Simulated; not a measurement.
# V_Mg in LiMgVO4 (Cmcm), charge 0, part 2 of 2

Wanted: the geometry of V_Mg at charge 0 in LiMgVO4 (Cmcm), and the states that it brings. We take a cell of 56 host atoms with 1 Mg taken out.

Plane-wave PAW DFT, PBEsol and r2SCAN; relaxation and single points of a defect supercell.

So far: The structure; Relaxing the atoms, PBEsol.

## 3. Single point

Level of this step: plane-wave PAW DFT, PBEsol; single point of a neutral defect supercell on the structure relaxed with PBEsol.

The relaxed structure is kept and the sampling changed to a 2×2×2 shifted mesh. This run also reports how far each state near the gap is spread, and the spin density at the nuclei.

The sampling is now a 2×2×2 shifted mesh.

q0_M2.point/input.yaml

```yaml
crystal:
  checkpoint: "../q0_M2.relax.run"
  host: checkpoint
basis:
  ecutwfc: 420
  xc_grid: 2
hamiltonian:
  xc: pbesol
kpoints:
  mp_grid: { grid: [2, 2, 2], shift: [0.5, 0.5, 0.5] }
magnetization:
  spin_polarized: true
  initial_magnetization: 2
  spin_locking: { lock_magnetization: hard }
scf:
  occupations: { method: fermi_dirac, width: 0.01 }
  max_iter: 100
output:
  forces: true
  eigenvalues: true
  charged_corrections:
    epsilon: [3.63, 3.69, 3.6]
    static_epsilon: [12.15, 8.58, 7.38]
    defect_position: [0.25, 0.75, 0.75]
  eigenstates: { localisation: true }
  populations: true
  efg: {}
  band_densities: [{ bands: [v1, v1] }, { bands: [c1, c1] }]
  write_density: true
  write_potential: true
  volumetric_format: npy
  elf: true
checkpoint:
  read: "../q0_M2.relax.run"
  write: "../q0_M2.point.run"
  compress: false
  write_wavefunctions: false
  write_every: 100000
```

The run is started by

```console
$ dft run input.yaml --threads 4 --pin off --max-ram 7536MiB --backend cpu --events-out ev --progress --plain --runs-dir out
```

Numbers of over 12 decimals in the logs are rounded to 6 here.

The log of the run:

```text
[...]
crystal.checkpoint: the structure is that of <dir>, a `relax` run, at its step 9: its result, under pbesol at a charge of 0 e; 55 atoms read, 0 with a starting moment; crystal.structure_sha256 for this input is
[...]
Crystal: 55 atoms, lattice volume = 599.453 Å³
Basis set: ecut = 420 eV, 11639 PW (Γ), exchange–correlation on 144×120×144 points (8 copies of the dense FFT grid, shifted against one another)
Bands: 251, of which v1, the nominal top of the filled ones, is band 195 counted from 1 (194 counted from 0)
Symmetry: 1 space group operations
[...]
k-points: 4 of 8 (time reversal used)
[...]
Stability of the state it starts from, as read at its close in the collinear treatment: not read negative (Ritz values of 1 − χ₀K, real part plus size of imaginary part, from 1.1 to 1.1, by its mixing steps under no symmetry); [...]
Starting moments: Σ|m| = 2 μB on 55 of 55 sites; this step starts from the density that it was given
[...]
iter 1 solved again at ethr=3.79e-5 eV; its pass at ethr=3.10e-3 eV (dr2=1.48e-1 eV) is discarded
SCF iter   1: F=—  HF=-56089.751573 eV  |F-HF|=—  |Δ(HF+E_count)|=         —  Δρ=4.28e-3 (↑1.48e-4 ↓4.28e-3)  dr2=1.48e-1  dr2_m=2.53e-2  M=2.000 μB ∫|m|=2.510 μB  β_m=0.30  ethr=3.79e-5  ⟨swp⟩=5.0  Hψ=10475  notcnv=0
[...]
spin=Collinear: Kerker preconditioning applied to the charge; magnetization (m = ρ↑ − ρ↓) channel mixes plain (no charge-response kernel on spin).
SCF iter   2: F=—  HF=-56089.743040 eV  |F-HF|=—  |Δ(HF+E_count)|=   8.53e-3  Δρ=1.12e-3 (↑8.83e-4 ↓1.12e-3)  dr2=1.03e-2  dr2_m=3.01e-3  M=2.000 μB ∫|m|=2.501 μB  β_m=0.32  ethr=3.79e-5  ⟨swp⟩=2.0  Hψ=2427  notcnv=0
[...]
SCF iter  21: F=-56089.742223 eV  HF=-56089.742223 eV  |F-HF|=5.25e-9  |Δ(HF+E_count)|=  7.28e-11  Δρ=4.89e-7 (↑4.54e-7 ↓4.89e-7)  dr2=8.07e-9  dr2_m=3.42e-10  M=2.000 μB ∫|m|=2.489 μB  ethr=3.46e-12  ⟨swp⟩=6.0  Hψ=8644  notcnv=0
SCF 1 converged in 21 iterations: F = -56089.742223 eV  dr2 = 8.07e-9
[...]
SCF converged after 21 iterations
[...]
Magnetization: 2.0000 μB (196.0000 up, 194.0000 down)
Absolute magnetization: 2.4903 μB (∫|ρ↑−ρ↓|, with the PAW one-centre terms)
[...]
Per-site moments (μB) at R_I (Å): [(-0.000403788, 0.784880), (-0.000403594, 0.792490), (-0.000380774, 0.791125), [... 52 left out ...]
Free energy (F): -56089.742223 eV
[...]
Internal energy: -56089.738537 eV  (E = F + TS)
E sigma→0 (E₀):  -56089.740380 eV
Entropy (-TS):   -0.003686 eV (-0.067 meV/atom)
Fermi energy:    4.803646 (↑ 6.543636, ↓ 4.803646) eV
[...]
--- Forces (eV/Å), atoms counted from 1 ---
  atom   1  Li     0.00381760    -0.00434428    -0.01497962
  atom   2  Li    -0.00654641     0.00880256    -0.02300990
  [... 1 atom left out ...]
  atom   4  Li     0.00524474    -0.01252531    -0.02506511
  [... 3 atoms left out ...]
  atom   8  Li    -0.00428957     0.01356700     0.03438160
  atom   9  Mg     0.00741606     0.01127037    -0.03534403
  [... 2 atoms left out ...]
  atom  12  Mg    -0.00822842    -0.00765271     0.03917586
  [... 12 atoms left out ...]
  atom  25  O     -0.00263512    -0.09774621     0.18021103
  [... 3 atoms left out ...]
  atom  29  O     -0.02942321    -0.01568772    -0.01647543
  [... 3 atoms left out ...]
  atom  33  O      0.02951921     0.01604054     0.01839557
  [... 7 atoms left out ...]
  atom  41  O      0.00302880     0.07291747    -0.14812436
  [... 5 atoms left out ...]
  atom  47  O     -0.03365059    -0.00046092    -0.00895322
  [... 3 atoms left out ...]
  atom  51  O      0.03207208    -0.00092964     0.00750848
  [... 4 atoms left out ...]
  max |Σ_I F_I| component: 4.02e-6 eV/Å
--- PAW observables at the nuclei: V_zz in 10²¹ V/m², potentials from the cell's mean, atoms counted from 1 ---
  [... 6 lines on atoms farther from the defect left out ...]
  atom   4  Li V_zz =    -0.190842   η = 0.2094   by run symmetry: allowed
            electrostatic potential = -168.836219 V   contact ρ = 93.025601 e/Å³   contact ρ_s (e/Å³): all electrons -0.002863, valence -0.002839
  [... 6 lines on atoms farther from the defect left out ...]
  atom   8  Li V_zz =    -0.189473   η = 0.2086   by run symmetry: allowed
[...]
atom   9  Mg V_zz =    +0.336587   η = 0.4986   by run symmetry: allowed
[...]
atom  12  Mg V_zz =    +0.307296   η = 0.3761   by run symmetry: allowed
[...]
atom  25  O  V_zz =    +4.430769   η = 0.2117   by run symmetry: allowed
[...]
atom  29  O  V_zz =    -1.238716   η = 0.4686   by run symmetry: allowed
[...]
atom  33  O  V_zz =    -1.163505   η = 0.3498   by run symmetry: allowed
[...]
atom  41  O  V_zz =    +3.780291   η = 0.1917   by run symmetry: allowed
[...]
atom  47  O  V_zz =    -1.208298   η = 0.3347   by run symmetry: allowed
[...]
atom  51  O  V_zz =    -1.290507   η = 0.5070   by run symmetry: allowed
[...]
--- Band table (eV; the first three rows and the last of 8) ---
[...]
[... further k-points left out ...]
--- Löwdin populations: 55 sites ---
  site symbol       q [e]    m [muB]
     0     Li      2.2935    -0.0018
     1     Li      2.2827    -0.0018
  [... 1 atom left out ...]
     3     Li      2.2850    -0.0016
  [... 3 atoms left out ...]
     7     Li      2.2853    -0.0018
     8     Mg      8.3954    -0.0016
  [... 2 atoms left out ...]
    11     Mg      8.3954    -0.0017
  [... 12 atoms left out ...]
    24      O      6.5471     0.1604
  [... 3 atoms left out ...]
    28      O      6.7221     0.0876
  [... 3 atoms left out ...]
    32      O      6.7215     0.0865
  [... 7 atoms left out ...]
    40      O      6.5483     0.1352
  [... 5 atoms left out ...]
    46      O      6.7218     0.0892
  [... 3 atoms left out ...]
    50      O      6.7221     0.0905
  [... 4 atoms left out ...]
  spilling = 0.005277 (of n_electrons = 390.000000)
--- Band densities, each state counted as filled ---
  window                                       electrons  max residual (eV)  cut levels
  bands: [v1, v1]                    1.000000 + 1.000000             6.3e-6           0
  bands: [c1, c1]                    1.000000 + 1.000000             4.8e-5           0
```

The job ended after 2.7 min (4 threads of Arm Neoverse V1, shared host; peak memory 3.3 GiB).

Under PBEsol at a 2×2×2 shifted mesh the largest force component on this structure is 0.27 eV/Å, so it isn't at rest in these settings.

States next to the filling edge at the first k-point, on the run's own zero (eigenstates.tsv). The participation number counts the atoms that a state is spread over, of 55; bands count from 0.

```csv
spin,band,energy (eV),occupation,participation,largest share on,share
down,188,4.391,1.00,32.0,O25,0.05
down,189,4.507,1.00,20.5,O29,0.10
down,190,4.571,1.00,20.6,O27,0.08
down,191,4.597,1.00,31.7,O47,0.06
down,192,4.631,1.00,26.3,O52,0.07
down,193,4.726,1.00,22.1,O25,0.08
down,194,4.892,0.00,15.1,O36,0.13
down,195,4.968,0.00,15.8,O43,0.11
down,196,8.405,0.00,10.1,V23,0.20
down,197,8.498,0.00,7.6,V23,0.24
down,198,8.530,0.00,6.2,V19,0.28
up,190,4.351,1.00,21.2,O43,0.08
up,191,4.373,1.00,24.7,O47,0.07
up,192,4.454,1.00,21.3,O36,0.10
up,193,4.527,1.00,26.6,O48,0.06
up,194,4.663,1.00,22.6,O52,0.08
up,195,4.677,1.00,29.9,O27,0.06
up,196,8.409,0.00,9.8,V23,0.21
up,197,8.487,0.00,7.8,V23,0.23
up,198,8.529,0.00,6.3,V19,0.28
up,199,8.574,0.00,12.9,V18,0.15
up,200,8.585,0.00,14.5,V22,0.13
```

Valence electrons by atom (Löwdin), nearest atoms first, with the excess over far atoms of the same element, which can also hold differences between inequivalent host sites (the log counts sites from 0):

```csv
atom,distance from the centre (Å),electrons,excess
O25,2.21,6.547,-0.300
O41,2.22,6.548,-0.299
O51,2.32,6.722,-0.125
O47,2.33,6.722,-0.125
O29,2.34,6.722,-0.125
O33,2.34,6.722,-0.125
Mg12,3.05,8.395,-0.008
Mg9,3.06,8.395,-0.008
```

The largest moments in the atoms' spheres: O43 0.12, O25 0.12, O40 0.12, O36 0.11, O27 0.11, O24 0.10 μB.

Isotropic hyperfine couplings from the contact spin densities (Fermi contact term with core polarisation, no dipolar part), the largest:

```csv
atom,isotope,distance from the centre (Å),contact spin density (e/Å³),A (MHz)
V17,51V,3.51,-0.0579,-5.0
V18,51V,3.50,-0.0576,-5.0
V22,51V,3.49,-0.0567,-4.9
V21,51V,3.50,-0.0562,-4.9
V20,51V,3.48,-0.0440,-3.8
V16,51V,3.47,-0.0437,-3.8
O43,17O,3.53,0.0630,-2.8
O40,17O,3.53,0.0584,-2.6
O27,17O,3.54,0.0547,-2.5
O24,17O,3.54,0.0512,-2.3
```

Spin density in the ac plane at fractional y = 0.750, through the centre, with atoms of Li and Mg and O within 0.45 Å of it.

Values in units of 1e-2 e/Å³, 13 rows by 16 columns, each cell a mean:
```
6.1 0.9 0.0 0.0 0.2 0.1 0.0 0.1 0.4 0.3 0.0 0.0 0.1 0.0 0.0 1.6
0.3 0.4 0.1 0.0 0.2 0.3 0.1 0.0 0.0 0.0 0.0 0.0 0.0 0.1 0.0 0.0
0.0 0.0 0.0 0.0 0.0 0.0 0.0 0.0 0.0 0.0 0.0 0.0 0.0 0.0 0.0 0.0
0.0 0.0 0.0 0.0 0.0 0.0 0.0 0.0 0.0 0.0 0.0 0.0 0.0 0.0 0.0 0.0
0.0 0.0 0.2 0.1 0.0 0.0 0.2 0.2 0.0 0.0 0.0 0.0 0.0 0.0 0.0 0.0
0.1 0.0 0.1 0.2 0.1 0.0 0.5 3.6 1.8 0.0 0.0 0.1 0.0 0.0 0.1 0.3
0.8 0.1 0.0 0.0 0.1 0.0 0.1 2.4 7.4 3.5 0.1 0.0 0.0 0.0 0.1 0.6
0.1 0.1 0.0 0.1 0.5 0.4 0.0 0.0 0.8 6.2 1.3 0.0 0.2 0.2 0.0 0.0
0.0 0.0 0.0 0.0 0.1 0.2 0.1 0.0 0.0 0.2 0.4 0.1 0.0 0.1 0.1 0.0
0.0 0.0 0.0 0.0 0.0 0.0 0.0 0.0 0.0 0.0 0.0 0.0 0.0 0.0 0.0 0.0
0.0 0.0 0.1 0.0 0.0 0.0 0.0 0.0 0.0 0.0 0.1 0.0 0.0 0.2 0.1 0.0
0.0 0.0 0.3 0.6 0.1 0.0 0.1 0.1 0.0 0.0 0.2 0.2 0.0 0.7 3.4 0.9
2.0 0.1 0.0 0.1 0.1 0.0 0.0 0.6 0.5 0.1 0.0 0.1 0.0 0.1 3.8 7.3
```
Columns run along a (10.6 Å), rows up along c (10.2 Å). Atoms in or near the plane, at fractional coordinates: Li at (0.96, 0.20), Li at (0.96, 0.71), Li at (0.54, 0.30), Li at (0.54, 0.79), Mg at (0.25, 0.25), O at (0.99, 0.49), O at (0.96, 0.02), O at (0.51, 0.01), O at (0.54, 0.48).

Electrostatic potential energy in the ac plane at fractional y = 0.750, through the centre, with atoms of Li and Mg and O within 0.45 Å of it. With pseudopotentials it is smooth inside the atoms' cores, unlike the true potential.

Ten even steps from '0' (-35 eV) to '9' (13 eV), each cell a mean:
```
149999999999996102899999999961
679999999999998754789999999998
999999999999888888899999999999
999999999999875578999999998899
999999999999985336899999988788
899999999999998534789999988646
589999999999999876789999998643
468999999999999988889999999864
678999999999999999999999999987
888999999999998999999999998878
699999999999973479999999998522
059999999999982005899999999710
017999999999996100699999999961
426889999999988731489999999997
988887889999887887789999999999
998875568999875468999999999999
999862014789986336899999998888
899984000478998645789999998656
589987400058999877789999998643
468998852157899998889999999864
668999987677899999999999998887
888999999888866899999999987457
799999999999830269999999997101
179999999999960006999999998500
```
Columns run along a (10.6 Å; values clipped at the 3rd and 97th percentile), rows up along c (10.2 Å). Atoms in or near the plane, at fractional coordinates: Li at (0.96, 0.20), Li at (0.96, 0.71), Li at (0.54, 0.30), Li at (0.54, 0.79), Mg at (0.25, 0.25), O at (0.99, 0.49), O at (0.96, 0.02), O at (0.51, 0.01), O at (0.54, 0.48).

Valence density in the ac plane at fractional y = 0.750, through the centre, with atoms of Li and Mg and O within 0.45 Å of it. It is the smooth field of the valence electrons, not physical close to the nuclei.

Ten steps, logarithmic in the rise over the least value, from '0' (0 e/Å³) to '9' (23 e/Å³), each cell a mean:
```
642000000000014665310000000246
332100000000001344310001100012
111000000110000112210001110000
000000000011002320100000111000
000000000000002552000000001100
000000000000000354100000000232
300000000000000012100000000155
410000000000000000110000000024
110011000000000000011100011111
100001100000122210001100012332
310000000000135531000000012455
641000000000025764200000001367
763100000000013676410000000146
554200011100001356421000000013
222210011110001123321000110000
001112211111003421111000011000
000014773111002552000000001100
000003898400000243100000000121
200001489720000001100000000145
410111125521000000110000001025
210011110111111000011000112211
100001110001243210001100123443
310000110001256531000000013566
631000000000146763100000002467
```
Columns run along a (10.6 Å), rows up along c (10.2 Å). Atoms in or near the plane, at fractional coordinates: Li at (0.96, 0.20), Li at (0.96, 0.71), Li at (0.54, 0.30), Li at (0.54, 0.79), Mg at (0.25, 0.25), O at (0.99, 0.49), O at (0.96, 0.02), O at (0.51, 0.01), O at (0.54, 0.48).

## 4. Single point, r2SCAN

r2SCAN on the same structure is run to see how far the result rests on the functional, though not on the errors that semilocal functionals share; the sampling changes too, to one point at (¼, ¼, ¼), so differences hold both changes.

The sampling is now one point at (¼, ¼, ¼).

q0_M2.r2scan/input.yaml

```yaml
crystal:
  checkpoint: "../q0_M2.relax.run"
  host: checkpoint
basis:
  ecutwfc: 500
  xc_grid: 2
hamiltonian:
  xc: r2scan
kpoints:
  mp_grid: { grid: [1, 1, 1], shift: [0.25, 0.25, 0.25] }
magnetization:
  spin_polarized: true
  initial_magnetization: 2
  spin_locking: { lock_magnetization: hard }
scf:
  occupations: { method: fermi_dirac, width: 0.01 }
  max_iter: 100
output:
  forces: true
  eigenvalues: true
  charged_corrections:
    epsilon: [3.63, 3.69, 3.6]
    static_epsilon: [12.15, 8.58, 7.38]
    defect_position: [0.25, 0.75, 0.75]
checkpoint:
  write: "../q0_M2.r2scan.run"
  compress: false
  write_wavefunctions: false
  write_every: 100000
```

The log of the run:

```text
[...]
Warning: This run holds its total moment fixed (magnetization.spin_locking.lock_magnetization: hard) and mixes its density by anderson or broyden (scf.mixing.algorithm, typed or taken by auto). [...]
[...]
Crystal: 55 atoms, lattice volume = 599.453 Å³
Basis set: ecut = 500 eV, 15253 PW (Γ), exchange–correlation on 160×128×150 points (8 copies of the dense FFT grid, shifted against one another)
Bands: 251, of which v1, the nominal top of the filled ones, is band 195 counted from 1 (194 counted from 0)
Symmetry: 1 space group operations
[...]
k-points: 1
[...]
Starting moments: Σ|m| = 2 μB on 55 of 55 sites
[...]
--- Forces (eV/Å), atoms counted from 1 ---
  atom   1  Li     0.00177279     0.01052070     0.02961506
  atom   2  Li     0.00258362     0.00529589    -0.00677588
  [... 1 atom left out ...]
  atom   4  Li     0.00084376     0.01268428    -0.00904174
  [... 3 atoms left out ...]
  atom   8  Li     0.00073579    -0.01153581     0.02415265
  atom   9  Mg     0.00298413    -0.02782870     0.00347214
  [... 2 atoms left out ...]
  atom  12  Mg    -0.00071845     0.06041172     0.00021839
  [... 12 atoms left out ...]
  atom  25  O     -0.00639961    -0.00494798     0.01588186
  [... 3 atoms left out ...]
  atom  29  O      0.04572303     0.00149699     0.00119586
  [... 3 atoms left out ...]
  atom  33  O     -0.05740795    -0.01297925    -0.00137672
  [... 7 atoms left out ...]
  atom  41  O      0.00163645    -0.06901995     0.09690972
  [... 5 atoms left out ...]
  atom  47  O      0.05985761    -0.01656396    -0.00325076
  [... 3 atoms left out ...]
  atom  51  O     -0.04938090     0.00525673     0.00221106
  [... 4 atoms left out ...]
  max |Σ_I F_I| component: 7.44e-4 eV/Å
--- Band table (eV) ---
[...]
[key lines of the parts left out:]
SCF converged after 22 iterations
Magnetization: 2.0000 μB (196.0000 up, 194.0000 down)
Free energy (F): -56716.721681 eV
Fermi energy:    4.605510 (↑ 6.422041, ↓ 4.605510) eV
```

It took 89 s on 4 threads; peak memory 2.5 GiB; 5.8 min of CPU time.

Under r2SCAN at one point at (¼, ¼, ¼) the largest force component on this structure is 0.21 eV/Å, so it isn't at rest in these settings. Filled and empty levels lie 0.13 eV apart, against 0.13 eV under PBEsol at the same k-points.

The largest moments in the atoms' spheres: O36 0.16, O25 0.13, O43 0.13, O52 0.12, O53 0.11, O54 0.11 μB.

## 5. Outcome

| Quantity | Value |
| --- | --- |
| charge | 0 |
| total moment | 2.00 μB, locked in the input |
| energy gained in the first finished relaxation of this state as set up | 1.44 eV, from the randomly displaced start |
| largest displacement from the ideal sites (PBEsol) | 0.22 Å |
| atoms nearest to the centre (PBEsol) | O 2.21, O 2.22, O 2.32, O 2.33, O 2.34, O 2.34 Å |
| states at the filling edge | filled in part |
| largest moment in an atom's sphere | 0.12 μB on O43; 3 others come within a tenth of that |
| largest moment in an atom's sphere | 0.16 μB on O36 |

What this shows: At charge 0 the cell relaxes by 1.44 eV from its start (a figure that depends in part on that start) in its first finished relaxation; after the last one (PBEsol) atoms stand up to 0.22 Å from the ideal sites. place-levels (PBEsol) holds charge 0 at 2 μB (lowest) and 0 μB (0.06 eV over the lowest), and puts (+1/0) at 0.00 eV (with band filling) and (0/−1) at 0.07 eV above the valence top, with a gap of 3.41 eV. The energy fell by 1.439 eV from the randomly displaced start; against the sites as typed, O33 ends farthest off, by 0.22 Å, once the mean shift is taken out. Under PBEsol at a 2×2×2 shifted mesh the largest force component on this structure is 0.27 eV/Å, so it isn't at rest in these settings. Under PBEsol at a 2×2×2 shifted mesh, some levels at the filling edge are filled in part, under a smearing of 0.01 eV. Keep in mind: the images are only 8.4 Å apart; PBEsol makes the gap too small and tends to spread out bound carriers; force components of up to 0.27 eV/Å remain in a run at the final settings.

[Logs are printed without paths, hosts, clocks, repeated set-up lines and the standing remarks that a program may print on its own settings, such as how far it seeks lower states.]

[Hosts, paths, dates, database ids (printed as entryN), source tags and the programs' standing remarks are cut or masked in the printed files.]

[A defect's name tells the site on which it was built; relaxed atoms can leave that site.]

[For some hosts the program warned that the k-mesh of the response run may be too coarse for force constants and the static dielectric constant; such warnings are not shown here.]
